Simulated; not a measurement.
# K2Se: band edges against volume, part 2 of 4

Aim: follow the gap, extrema and masses of K2Se with volume. The cell was relaxed beforehand at this level; its volume lies 8.4 % under that of the starting entry.

DFT LDA, scalar-relativistic, plane waves, PAW.

So far, gap on the ground-state mesh (eV): step 2 (tight relaxation) 2.07; step 3 (another volume, V/V0 1.06) 1.95.

### Step 4. Bands over the whole zone, V/V0 1.06

A mesh of 10×10×10 points at fixed density shows where the extrema lie and feeds the interpolation.

input.yaml reads:

```yaml
crystal:
  lattice:
    - [0.0, 3.800430317, 3.800430317]
    - [3.800430317, 0.0, 3.800430317]
    - [3.800430317, 3.800430317, 0.0]
  atoms:
    - { symbol: K, position: [0.25, 0.25, 0.25] }
    - { symbol: K, position: [0.75, 0.75, 0.75] }
    - { symbol: Se, position: [0.0, 0.0, 0.0] }
kpoints:
  mp_grid: { grid: [6, 6, 6] }
  band_path:
    path:
      - [[0.0, 0.0, 0.0], [0.5, 0.0, 0.5], [0.625, 0.25, 0.625]]
      - [[0.375, 0.375, 0.75], [0.0, 0.0, 0.0], [0.5, 0.5, 0.5], [0.5, 0.25, 0.75], [0.5, 0.0, 0.5]]
    npoints: 8
hamiltonian:
  xc: lda
scf:
  occupations: { method: gaussian, width: 0.01 }
  n_extra_bands: 9
output:
  eigenvalues: true
  boltztrap: { nscf_kmesh: [10, 10, 10] }
checkpoint:
  read: start.run
  write: ck
  compress: false
  write_wavefunctions: false
  write_every: 100000
```

Command:

```bash
dft run input.yaml --threads 4 --pin off --max-ram 8192MiB --backend cpu --events-out ev --progress --plain --runs-dir out
```

Numbers of over 12 decimals in the logs are rounded to 6 here.

Output:

```text
[...]
Crystal: 3 atoms, lattice volume = 109.781 Å³
Basis set: ecut = 420 eV, 2109 PW (Γ)
Bands: 26, of which v1, the nominal top of the filled ones, is band 17 counted from 1 (16 counted from 0)
Symmetry: 48 space group operations
[...]
k-points: 16 of 216
[...]
Stability of the state it starts from, as read at its close in the unpolarized treatment: not read negative (Ritz values of 1 − χ₀K, real part plus size of imaginary part, from 1.1 to 1.3, by its mixing steps under the symmetry group of the SCF that read it)
[...]
SCF iter   2: F=-8379.158172 eV  HF=-8379.158172 eV  |F-HF|=6.33e-10  |Δ(HF+E_count)|=   4.82e-9  Δρ=2.22e-6  dr2=1.88e-9  ethr=4.74e-11  ⟨swp⟩=3.5  Hψ=1162  notcnv=0
SCF 1 converged in 2 iterations: F = -8379.158172 eV  dr2 = 1.88e-9
[...]
NSCF: frozen V_eff on 50 k-points
[...]
SCF converged after 2 iterations
Free energy (F): -8379.158172 eV
[...]
Internal energy: -8379.158172 eV  (E = F + TS)
E sigma→0 (E₀):  -8379.158172 eV
Fermi energy:    3.685290 eV
[...]
--- Band table (eV; the first three rows and the last of 16) ---
  k-point 0: bands = [... 13 lower, -7.4134, 2.5403, 2.5403, 2.5403, 4.6627, 7.8682, 7.8682, 9.9579, ... 5 higher]
  k-point 1: bands = [... 13 lower, -7.3602, 2.3088, 2.5704, 2.5704, 5.2591, 7.8890, 7.8890, 9.3218, ... 5 higher]
  k-point 2: bands = [... 13 lower, -7.2610, 2.0585, 2.6308, 2.6308, 6.3067, 8.0060, 8.0060, 8.2042, ... 5 higher]
  k-point 15: bands = [... 13 lower, -7.1681, 2.0651, 2.4813, 2.6913, 6.0706, 7.7907, 8.5079, 9.1138, ... 5 higher]
```

The job ended after 2.3 s (4 threads of Arm Neoverse V1, shared host; peak memory 0.35 GiB; 8.3 s of CPU time).

Electronic bands along the path, in eV, zero at the Fermi level of the run; v1 is the highest filled band, c1 the lowest empty one:

| point | v3 | v2 | v1 | c1 | c2 | c3 | c4 |
| --- | --- | --- | --- | --- | --- | --- | --- |
| Γ | -1.15 | -1.15 | -1.15 | 0.98 | 4.18 | 4.18 | 6.27 |
| halfway | -1.62 | -1.06 | -1.06 | 2.38 | 3.66 | 4.62 | 4.95 |
| X | -1.82 | -0.98 | -0.98 | 2.21 | 3.81 | 5.26 | 5.50 |
| halfway | -1.76 | -1.05 | -0.98 | 2.27 | 3.89 | 5.29 | 5.33 |
| U | -1.60 | -1.23 | -0.98 | 2.46 | 4.03 | 5.07 | 5.29 |
| jump to K | -1.60 | -1.23 | -0.98 | 2.46 | 4.03 | 5.07 | 5.29 |
| halfway | -1.55 | -1.13 | -1.06 | 2.50 | 4.03 | 4.22 | 5.41 |
| Γ | -1.15 | -1.15 | -1.15 | 0.98 | 4.18 | 4.18 | 6.27 |
| halfway | -1.52 | -1.08 | -1.08 | 2.11 | 4.25 | 4.25 | 5.11 |
| L | -1.70 | -1.02 | -1.02 | 3.41 | 3.58 | 4.43 | 4.43 |
| halfway | -1.57 | -1.24 | -1.01 | 2.86 | 3.97 | 4.64 | 4.75 |
| W | -1.42 | -1.42 | -1.00 | 2.45 | 4.43 | 4.43 | 5.24 |
| halfway | -1.70 | -1.11 | -0.99 | 2.32 | 3.98 | 5.02 | 5.50 |
| X | -1.82 | -0.98 | -0.98 | 2.21 | 3.81 | 5.26 | 5.50 |

The electronic bands as a text plot (rows in eV, shown from -1.8 to 5.6 only):

```
    5.5 |    +       +++ ++++++++++        +                +++++
    5.2 |         +++++++++   ++            +           ++++ ++++
    4.9 |     ++++         +++                        ++    +
    4.5 |    ++++++         ++               ++ ++++++++++++
    4.2 |++++     +           ++++++++++++++++++       ++  ++
    3.9 |  +++  ++ ++++++++++++++               +     +      ++++
    3.6 |     ++                                 +++++
    3.3 |                                       +++++
    3.0 |                   ++++               +     ++
    2.7 |       ++         +                           ++
    2.4 |     ++  +++ +++++     +            ++          +++++++
    2.1 |    +       +           ++         +                   +
    1.8 |                                  +
    1.4 |  ++                      ++    ++
    1.1 | +                          +  +
    0.8 |+                            ++
    0.5 |
    0.2 |
   -0.1 |
   -0.4 |
   -0.7 |
   -1.0 |********************************************************
   -1.4 | ****            ****** *****   ***          *******
   -1.7 |     *************   ***           ************    *****
         Γ           X  U|K            Γ         L        W     X
```

The path shows an indirect gap of 1.95 eV (valence top at X, conduction bottom at Γ). The least direct gap is 2.12 eV.

### Step 5. Effective masses, V/V0 1.06

The curvature is taken from levels at small steps around each extremum, in 13 directions and at two step lengths.

input.yaml, the sections that differ from step 4:

```yaml
kpoints:
  mp_grid: { grid: [6, 6, 6] }
output:
  eigenvalues: true
  eigenstates:
    kpoints:
      - [0.0, 0.0, 0.0]
      - [0.0, 0.004838858, 0.004838858]
      - [0.004838858, 0.0, 0.004838858]
      - [0.004838858, 0.004838858, 0.0]
      - [0.003421589, 0.003421589, 0.006843179]
      - [-0.003421589, 0.003421589, 0.0]
      - [0.003421589, 0.006843179, 0.003421589]
      - [-0.003421589, 0.0, 0.003421589]
      [... 98 more points cut here ...]
# crystal, hamiltonian, scf, checkpoint: as in step 4
```

Output:

```text
[...]
Crystal: 3 atoms, lattice volume = 109.781 Å³
Basis set: ecut = 420 eV, 2109 PW (Γ)
Bands: 26, of which v1, the nominal top of the filled ones, is band 17 counted from 1 (16 counted from 0)
Symmetry: 48 space group operations
[...]
k-points: 16 of 216
[...]
SCF iter   2: F=-8379.158172 eV  HF=-8379.158172 eV  |F-HF|=6.33e-10  |Δ(HF+E_count)|=   4.82e-9  Δρ=2.22e-6  dr2=1.88e-9  ethr=4.74e-11  ⟨swp⟩=3.5  Hψ=1162  notcnv=0
SCF 1 converged in 2 iterations: F = -8379.158172 eV  dr2 = 1.88e-9
[...]
SCF converged after 2 iterations
Free energy (F): -8379.158172 eV
[...]
Internal energy: -8379.158172 eV  (E = F + TS)
E sigma→0 (E₀):  -8379.158172 eV
Fermi energy:    3.685290 eV
[...]
--- Band table (eV; the first three rows and the last of 16) ---
  k-point 0: bands = [... 13 lower, -7.4134, 2.5403, 2.5403, 2.5403, 4.6627, 7.8682, 7.8682, 9.9579, ... 5 higher]
  k-point 1: bands = [... 13 lower, -7.3602, 2.3088, 2.5704, 2.5704, 5.2591, 7.8890, 7.8890, 9.3218, ... 5 higher]
  k-point 2: bands = [... 13 lower, -7.2610, 2.0585, 2.6308, 2.6308, 6.3067, 8.0060, 8.0060, 8.2042, ... 5 higher]
  k-point 15: bands = [... 13 lower, -7.1681, 2.0651, 2.4813, 2.6913, 6.0706, 7.7907, 8.5079, 9.1138, ... 5 higher]
```

It took 3 s on 4 threads; peak memory 0.4 GiB.

This step gave:

| Property | Result |
| --- | --- |
| gap | 1.955 eV |
| least direct gap at the extrema | 2.122 eV |

Principal masses from central differences at 0.008 and 0.03 1/Å; none where several bands meet, where no mass tensor could be fitted or where the gap at the point is too small for a parabola. Band extrema:

| band | point | k1 | k2 | k3 | valleys in the zone | degeneracy | E - E_VBM (eV) | direct gap there (eV) | m1 (m_e) | m2 (m_e) | m3 (m_e) | DOS mass of one valley (m_e) | conductivity mass (m_e) | non-parabolicity (1/eV) |
| --- | --- | --- | --- | --- | --- | --- | --- | --- | --- | --- | --- | --- | --- | --- |
| conduction | Γ | 0 | 0 | 0 | 1 | 1 | 1.955 | 2.122 | 0.301 | 0.301 | 0.301 | 0.301 | 0.301 | - |
| valence | X | 0 | -0.5 | -0.5 | 3 | 2 | 0 | 3.187 | - | - | - | - | - | - |

Cartesian directions of the cell. Directional masses, by row:

| band | point | branch from the edge | offset from the edge (eV) | m along 100 (m_e) | m along 010 (m_e) | m along 001 (m_e) | m along 110 (m_e) | m along 101 (m_e) | m along 011 (m_e) | m along 111 (m_e) |
| --- | --- | --- | --- | --- | --- | --- | --- | --- | --- | --- |
| conduction | Γ | 1 | 0 | 0.301 | 0.301 | 0.301 | 0.301 | 0.301 | 0.301 | 0.301 |
| valence | X | 1 | 0 | 6.92 | 12.1 | 12.1 | 8.75 | 8.75 | 59.8 | 16.9 |
| valence | X | 2 | 0 | 6.92 | 1.13 | 1.13 | 1.94 | 1.94 | 1.05 | 1.46 |

The band alignment (eV, zero at the valence-band maximum):

|  | energy (eV) |
| --- | --- |
| conduction Γ | 1.96 |
| valence X | 0.00 |
| valence X | 0.00 |

At V/V0 = 1.06 the gap is 1.95 eV, from X to Γ.

### Step 6. Another volume, V/V0 1.03

The next volume of the series.

The cell differs from the one that the last finished run ended in (a 5.375 → 5.323 Å, b 5.375 → 5.323 Å, c 5.375 → 5.323 Å).

input.yaml reads:

```yaml
crystal:
  lattice:
    - [0.0, 3.7642335432, 3.7642335432]
    - [3.7642335432, 0.0, 3.7642335432]
    - [3.7642335432, 3.7642335432, 0.0]
  atoms:
    - { symbol: K, position: [0.25, 0.25, 0.25] }
    - { symbol: K, position: [0.75, 0.75, 0.75] }
    - { symbol: Se, position: [0.0, 0.0, 0.0] }
kpoints:
  mp_grid: { grid: [6, 6, 6] }
hamiltonian:
  xc: lda
scf:
  occupations: { method: gaussian, width: 0.02 }
output:
  forces: true
  stress: true
  eigenvalues: true
```

Output:

```text
[...]
Crystal: 3 atoms, lattice volume = 106.674 Å³
Basis set: ecut = 420 eV, 2085 PW (Γ)
Bands: 21, of which v1, the nominal top of the filled ones, is band 17 counted from 1 (16 counted from 0)
Symmetry: 48 space group operations
[...]
k-points: 16 of 216
[...]
P = ⅓ Tr σ = -0.5730 GPa (-5.730 kbar)
--- Band table (eV; the first three rows and the last of 16) ---
  k-point 0: bands = [... 13 lower, -7.2380, 2.7124, 2.7124, 2.7124, 4.9203, 8.0672, 8.0672, 10.2500]
  k-point 1: bands = [... 13 lower, -7.1770, 2.4815, 2.7461, 2.7461, 5.5292, 8.0948, 8.0948, 9.5969]
  k-point 2: bands = [... 13 lower, -7.0646, 2.2345, 2.8139, 2.8139, 6.5931, 8.2280, 8.2280, 8.4857]
  k-point 15: bands = [... 13 lower, -6.9618, 2.2394, 2.6723, 2.8912, 6.2667, 8.0457, 8.7806, 9.3903]
[key lines of the parts left out:]
SCF converged after 6 iterations
Free energy (F): -8379.174080 eV
Fermi energy:    3.914132 eV
```

Run time: 0.7 s. Hardware: 4 threads; peak memory 0.35 GiB; 2.1 s of CPU time.

The run ends at a pressure of -0.57 GPa.

### Step 7. Band mesh and path, V/V0 1.03

input.yaml, the sections that differ from step 6:

```yaml
kpoints:
  mp_grid: { grid: [6, 6, 6] }
  band_path:
    path:
      - [[0.0, 0.0, 0.0], [0.5, 0.0, 0.5], [0.625, 0.25, 0.625]]
      - [[0.375, 0.375, 0.75], [0.0, 0.0, 0.0], [0.5, 0.5, 0.5], [0.5, 0.25, 0.75], [0.5, 0.0, 0.5]]
    npoints: 8
scf:
  occupations: { method: gaussian, width: 0.01 }
  n_extra_bands: 9
output:
  eigenvalues: true
  boltztrap: { nscf_kmesh: [10, 10, 10] }
checkpoint:
  read: start.run
  write: ck
  compress: false
  write_wavefunctions: false
  write_every: 100000
# crystal, hamiltonian: as in step 6
```

Output:

```text
[...]
Crystal: 3 atoms, lattice volume = 106.674 Å³
Basis set: ecut = 420 eV, 2085 PW (Γ)
Bands: 26, of which v1, the nominal top of the filled ones, is band 17 counted from 1 (16 counted from 0)
Symmetry: 48 space group operations
[...]
k-points: 16 of 216
[...]
--- Band table (eV; the first three rows and the last of 16) ---
  k-point 0: bands = [... 13 lower, -7.2380, 2.7124, 2.7124, 2.7124, 4.9203, 8.0672, 8.0672, 10.2500, ... 5 higher]
  k-point 1: bands = [... 13 lower, -7.1770, 2.4815, 2.7461, 2.7461, 5.5292, 8.0948, 8.0948, 9.5969, ... 5 higher]
  k-point 2: bands = [... 13 lower, -7.0646, 2.2345, 2.8139, 2.8139, 6.5931, 8.2280, 8.2280, 8.4857, ... 5 higher]
  k-point 15: bands = [... 13 lower, -6.9618, 2.2394, 2.6723, 2.8912, 6.2667, 8.0457, 8.7806, 9.3903, ... 5 higher]
[key lines of the parts left out:]
SCF converged after 2 iterations
Free energy (F): -8379.174080 eV
Fermi energy:    3.913996 eV
```

It took 2.3 s on 4 threads; peak memory 0.35 GiB; 8.1 s of CPU time.

### Step 8. Effective masses, V/V0 1.03

input.yaml, the sections that differ from step 7:

```yaml
kpoints:
  mp_grid: { grid: [6, 6, 6] }
output:
  eigenvalues: true
  eigenstates:
    kpoints:
      - [0.0, 0.0, 0.0]
      - [0.0, 0.004792771, 0.004792771]
      - [0.004792771, 0.0, 0.004792771]
      - [0.004792771, 0.004792771, 0.0]
      - [0.003389001, 0.003389001, 0.006778002]
      - [-0.003389001, 0.003389001, 0.0]
      - [0.003389001, 0.006778002, 0.003389001]
      - [-0.003389001, 0.0, 0.003389001]
      [... 98 more points cut here ...]
# crystal, hamiltonian, scf, checkpoint: as in step 7
```

Output:

```text
[...]
Crystal: 3 atoms, lattice volume = 106.674 Å³
Basis set: ecut = 420 eV, 2085 PW (Γ)
Bands: 26, of which v1, the nominal top of the filled ones, is band 17 counted from 1 (16 counted from 0)
Symmetry: 48 space group operations
[...]
k-points: 16 of 216
[...]
--- Band table (eV; the first three rows and the last of 16) ---
  k-point 0: bands = [... 13 lower, -7.2380, 2.7124, 2.7124, 2.7124, 4.9203, 8.0672, 8.0672, 10.2500, ... 5 higher]
  k-point 1: bands = [... 13 lower, -7.1770, 2.4815, 2.7461, 2.7461, 5.5292, 8.0948, 8.0948, 9.5969, ... 5 higher]
  k-point 2: bands = [... 13 lower, -7.0646, 2.2345, 2.8139, 2.8139, 6.5931, 8.2280, 8.2280, 8.4857, ... 5 higher]
  k-point 15: bands = [... 13 lower, -6.9618, 2.2394, 2.6723, 2.8912, 6.2667, 8.0457, 8.7806, 9.3903, ... 5 higher]
[key lines of the parts left out:]
SCF converged after 2 iterations
Free energy (F): -8379.174080 eV
Fermi energy:    3.913996 eV
```

Wall time 2.9 s (4 threads); peak memory 0.4 GiB.

Principal masses from central differences at 0.008 and 0.03 1/Å; none where several bands meet, where no mass tensor could be fitted or where the gap at the point is too small for a parabola. Band extrema:

| band | point | k1 | k2 | k3 | valleys in the zone | degeneracy | E - E_VBM (eV) | direct gap there (eV) | m1 (m_e) | m2 (m_e) | m3 (m_e) | DOS mass of one valley (m_e) | conductivity mass (m_e) | non-parabolicity (1/eV) |
| --- | --- | --- | --- | --- | --- | --- | --- | --- | --- | --- | --- | --- | --- | --- |
| conduction | Γ | 0 | 0 | 0 | 1 | 1 | 2.013 | 2.208 | 0.301 | 0.301 | 0.301 | 0.301 | 0.301 | - |
| valence | X | 0 | -0.5 | -0.5 | 3 | 2 | 0 | 3.185 | - | - | - | - | - | - |

At V/V0 = 1.03 the gap is 2.01 eV, from X to Γ, against 1.95 eV (X to Γ) at 1.06.

### Step 9. Another volume, V/V0 0.97

The next volume of the series.

The cell differs from the one that the last finished run ended in (a 5.323 → 5.218 Å, b 5.323 → 5.218 Å, c 5.323 → 5.218 Å).

input.yaml reads:

```yaml
crystal:
  lattice:
    - [0.0, 3.689674575, 3.689674575]
    - [3.689674575, 0.0, 3.689674575]
    - [3.689674575, 3.689674575, 0.0]
  atoms:
    - { symbol: K, position: [0.25, 0.25, 0.25] }
    - { symbol: K, position: [0.75, 0.75, 0.75] }
    - { symbol: Se, position: [0.0, 0.0, 0.0] }
kpoints:
  mp_grid: { grid: [6, 6, 6] }
hamiltonian:
  xc: lda
scf:
  occupations: { method: gaussian, width: 0.02 }
output:
  forces: true
  stress: true
  eigenvalues: true
```

Output:

```text
[...]
Crystal: 3 atoms, lattice volume = 100.460 Å³
Basis set: ecut = 420 eV, 1989 PW (Γ)
Bands: 21, of which v1, the nominal top of the filled ones, is band 17 counted from 1 (16 counted from 0)
Symmetry: 48 space group operations
[...]
k-points: 16 of 216
[...]
P = ⅓ Tr σ = 0.6625 GPa (6.625 kbar)
--- Band table (eV; the first three rows and the last of 16) ---
  k-point 0: bands = [... 13 lower, -6.8517, 3.0907, 3.0907, 3.0907, 5.4874, 8.4978, 8.4978, 10.8881]
  k-point 1: bands = [... 13 lower, -6.7707, 2.8627, 3.1329, 3.1329, 6.1228, 8.5407, 8.5407, 10.1928]
  k-point 2: bands = [... 13 lower, -6.6255, 2.6260, 3.2184, 3.2184, 7.2173, 8.7094, 8.7094, 9.1007]
  k-point 15: bands = [... 13 lower, -6.5002, 2.6268, 3.0973, 3.3364, 6.6931, 8.5969, 9.3579, 9.9763]
[key lines of the parts left out:]
SCF converged after 6 iterations
Free energy (F): -8379.173653 eV
Fermi energy:    4.419986 eV
```

Run time: 0.68 s. Hardware: 4 threads; peak memory 0.35 GiB; 2.1 s of CPU time.

The run ends at a pressure of 0.66 GPa.

### Step 10. Bands over the whole zone, V/V0 0.97

input.yaml, the sections that differ from step 9:

```yaml
kpoints:
  mp_grid: { grid: [6, 6, 6] }
  band_path:
    path:
      - [[0.0, 0.0, 0.0], [0.5, 0.0, 0.5], [0.625, 0.25, 0.625]]
      - [[0.375, 0.375, 0.75], [0.0, 0.0, 0.0], [0.5, 0.5, 0.5], [0.5, 0.25, 0.75], [0.5, 0.0, 0.5]]
    npoints: 8
scf:
  occupations: { method: gaussian, width: 0.01 }
  n_extra_bands: 9
output:
  eigenvalues: true
  boltztrap: { nscf_kmesh: [10, 10, 10] }
checkpoint:
  read: start.run
  write: ck
  compress: false
  write_wavefunctions: false
  write_every: 100000
# crystal, hamiltonian: as in step 9
```

Output:

```text
[...]
Crystal: 3 atoms, lattice volume = 100.460 Å³
Basis set: ecut = 420 eV, 1989 PW (Γ)
Bands: 26, of which v1, the nominal top of the filled ones, is band 17 counted from 1 (16 counted from 0)
Symmetry: 48 space group operations
[...]
k-points: 16 of 216
[...]
--- Band table (eV; the first three rows and the last of 16) ---
  k-point 0: bands = [... 13 lower, -6.8519, 3.0905, 3.0905, 3.0905, 5.4874, 8.4978, 8.4978, 10.8881, ... 5 higher]
  k-point 1: bands = [... 13 lower, -6.7710, 2.8626, 3.1327, 3.1327, 6.1227, 8.5407, 8.5407, 10.1928, ... 5 higher]
  k-point 2: bands = [... 13 lower, -6.6257, 2.6259, 3.2182, 3.2182, 7.2172, 8.7094, 8.7094, 9.1007, ... 5 higher]
  k-point 15: bands = [... 13 lower, -6.5004, 2.6267, 3.0972, 3.3363, 6.6931, 8.5969, 9.3579, 9.9764, ... 5 higher]
[key lines of the parts left out:]
SCF converged after 2 iterations
Free energy (F): -8379.173653 eV
Fermi energy:    4.419771 eV
```

The job ended after 2.2 s (4 threads; peak memory 0.34 GiB; 7.9 s of CPU time).

The electronic bands at the labelled points (eV, zero at the Fermi level of the run; v1 is the highest filled band, c1 the lowest empty one):

| point | v3 | v2 | v1 | c1 | c2 | c3 | c4 |
| --- | --- | --- | --- | --- | --- | --- | --- |
| Γ | -1.33 | -1.33 | -1.33 | 1.07 | 4.08 | 4.08 | 6.47 |
| halfway | -1.83 | -1.19 | -1.19 | 2.50 | 3.67 | 4.54 | 5.12 |
| X | -2.02 | -1.07 | -1.07 | 2.10 | 3.86 | 5.23 | 5.87 |
| halfway | -1.95 | -1.15 | -1.07 | 2.17 | 3.95 | 5.27 | 5.62 |
| U | -1.77 | -1.34 | -1.09 | 2.36 | 4.13 | 5.29 | 5.36 |
| jump to K | -1.77 | -1.34 | -1.09 | 2.36 | 4.13 | 5.29 | 5.36 |
| halfway | -1.73 | -1.27 | -1.22 | 2.65 | 4.03 | 4.18 | 5.50 |
| Γ | -1.33 | -1.33 | -1.33 | 1.07 | 4.08 | 4.08 | 6.47 |
| halfway | -1.70 | -1.25 | -1.25 | 2.27 | 4.19 | 4.19 | 5.26 |
| L | -1.85 | -1.16 | -1.16 | 3.61 | 3.68 | 4.44 | 4.44 |
| halfway | -1.71 | -1.38 | -1.12 | 2.79 | 4.21 | 4.76 | 4.78 |
| W | -1.56 | -1.56 | -1.09 | 2.34 | 4.53 | 4.53 | 5.36 |
| halfway | -1.89 | -1.22 | -1.08 | 2.21 | 4.04 | 5.13 | 5.65 |
| X | -2.02 | -1.07 | -1.07 | 2.10 | 3.86 | 5.23 | 5.87 |

The electronic bands as a text plot (rows in eV, shown from -2.0 to 5.8 only):

```
    5.6 |    +        ++++ ++++++++        +                ++++
    5.3 |          +++++++++++++            +            +++  +++
    5.0 |     ++  +        +                 ++        ++   ++
    4.7 |     +++++         ++                    ++++++++++
    4.3 |  +++    +        +  +++           ++++++++  +++  ++
    4.0 |++++   ++ ++++++++ ++++++++++++++++    +   ++       ++++
    3.7 |    +++                                 +++
    3.4 |                                       + +++
    3.0 |                     ++               +     +
    2.7 |       ++         +++  +            ++       ++
    2.4 |     ++  +      ++                 +           +++++
    2.1 |    +     ++++++        ++                          ++++
    1.7 |  ++                      ++      +
    1.4 |                                ++
    1.1 |++                          ++++
    0.8 |
    0.4 |
    0.1 |
   -0.2 |
   -0.6 |
   -0.9 |
   -1.2 |********************************************************
   -1.5 | ***              ***   *****  ****          *******
   -1.9 |    **************   ***           ***********     *****
         Γ           X  U|K            Γ         L        W     X
```

The path shows an indirect gap of 2.14 eV (valence top at X, conduction bottom at Γ). The least direct gap is 2.40 eV.

(Continued in part 3 of 4.)

[Launcher and loader lines and one remark on files are left out of these logs.]

[Logs are printed without paths, hosts, clocks, repeated set-up lines and the standing remarks that a program may print on its own settings, such as how far it seeks lower states.]

[Hosts, paths, dates, database ids (printed as entryN), source tags and the programs' standing remarks are cut or masked in the printed files.]
